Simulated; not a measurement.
# Calculated records

```json
{"subject": "TiSeS (model structure) sheet: optical absorption", "lattice_ang": [[3.4729, 0.0, -0.0], [-1.7364, 3.0076, -0.0], [-0.0, -0.0, 29.722]], "atoms": [["Se", 0.6667, 0.3333, 0.2692], ["Ti", 0.3333, 0.6667, 0.324], ["S", 0.0, 0.0, 0.369]], "method": "DFT, PBE, plane-wave PAW, default files, scalar-relativistic, independent-particle optical response without local fields (and 2 further levels or steps)", "program": "unnamed code", "settings_of_one_run": "response mesh 21×21×1, line width 0.1 eV, carrier damping 0.05 eV, cutoff 420 eV, Fermi-Dirac occupations, smearing width 0.1 eV, geometry relaxed", "cost": "3 runs, 1.7 min in all on 4 threads of AMD EPYC 7R43, shared host (the runs of this entry)", "notes": "Values taken over the cell’s volume include its vacuum. The program’s warnings: optics band completion and optics on partly filled bands. The Fermi-Dirac width of 0.1 eV acts as an electron temperature of 1200 K in the carriers’ term. The carriers’ damping of 0.05 eV is typed, not computed; it shapes the response at the lowest energies. The run has no spin polarisation; magnetic order or correlation, untested here, could change the spectrum.", "results": {"gap_on_the_path": "0 eV", "strongest_absorbance_peak": "1.28 eV", "peak_absorbance": "18.4 %"}}
```

[Logs are printed without paths, hosts, clocks, repeated set-up lines and the standing remarks that a program may print on its own settings, such as how far it seeks lower states.]

[Hosts, paths, dates, database ids (printed as entryN), source tags and the programs' standing remarks are cut or masked in the printed files.]
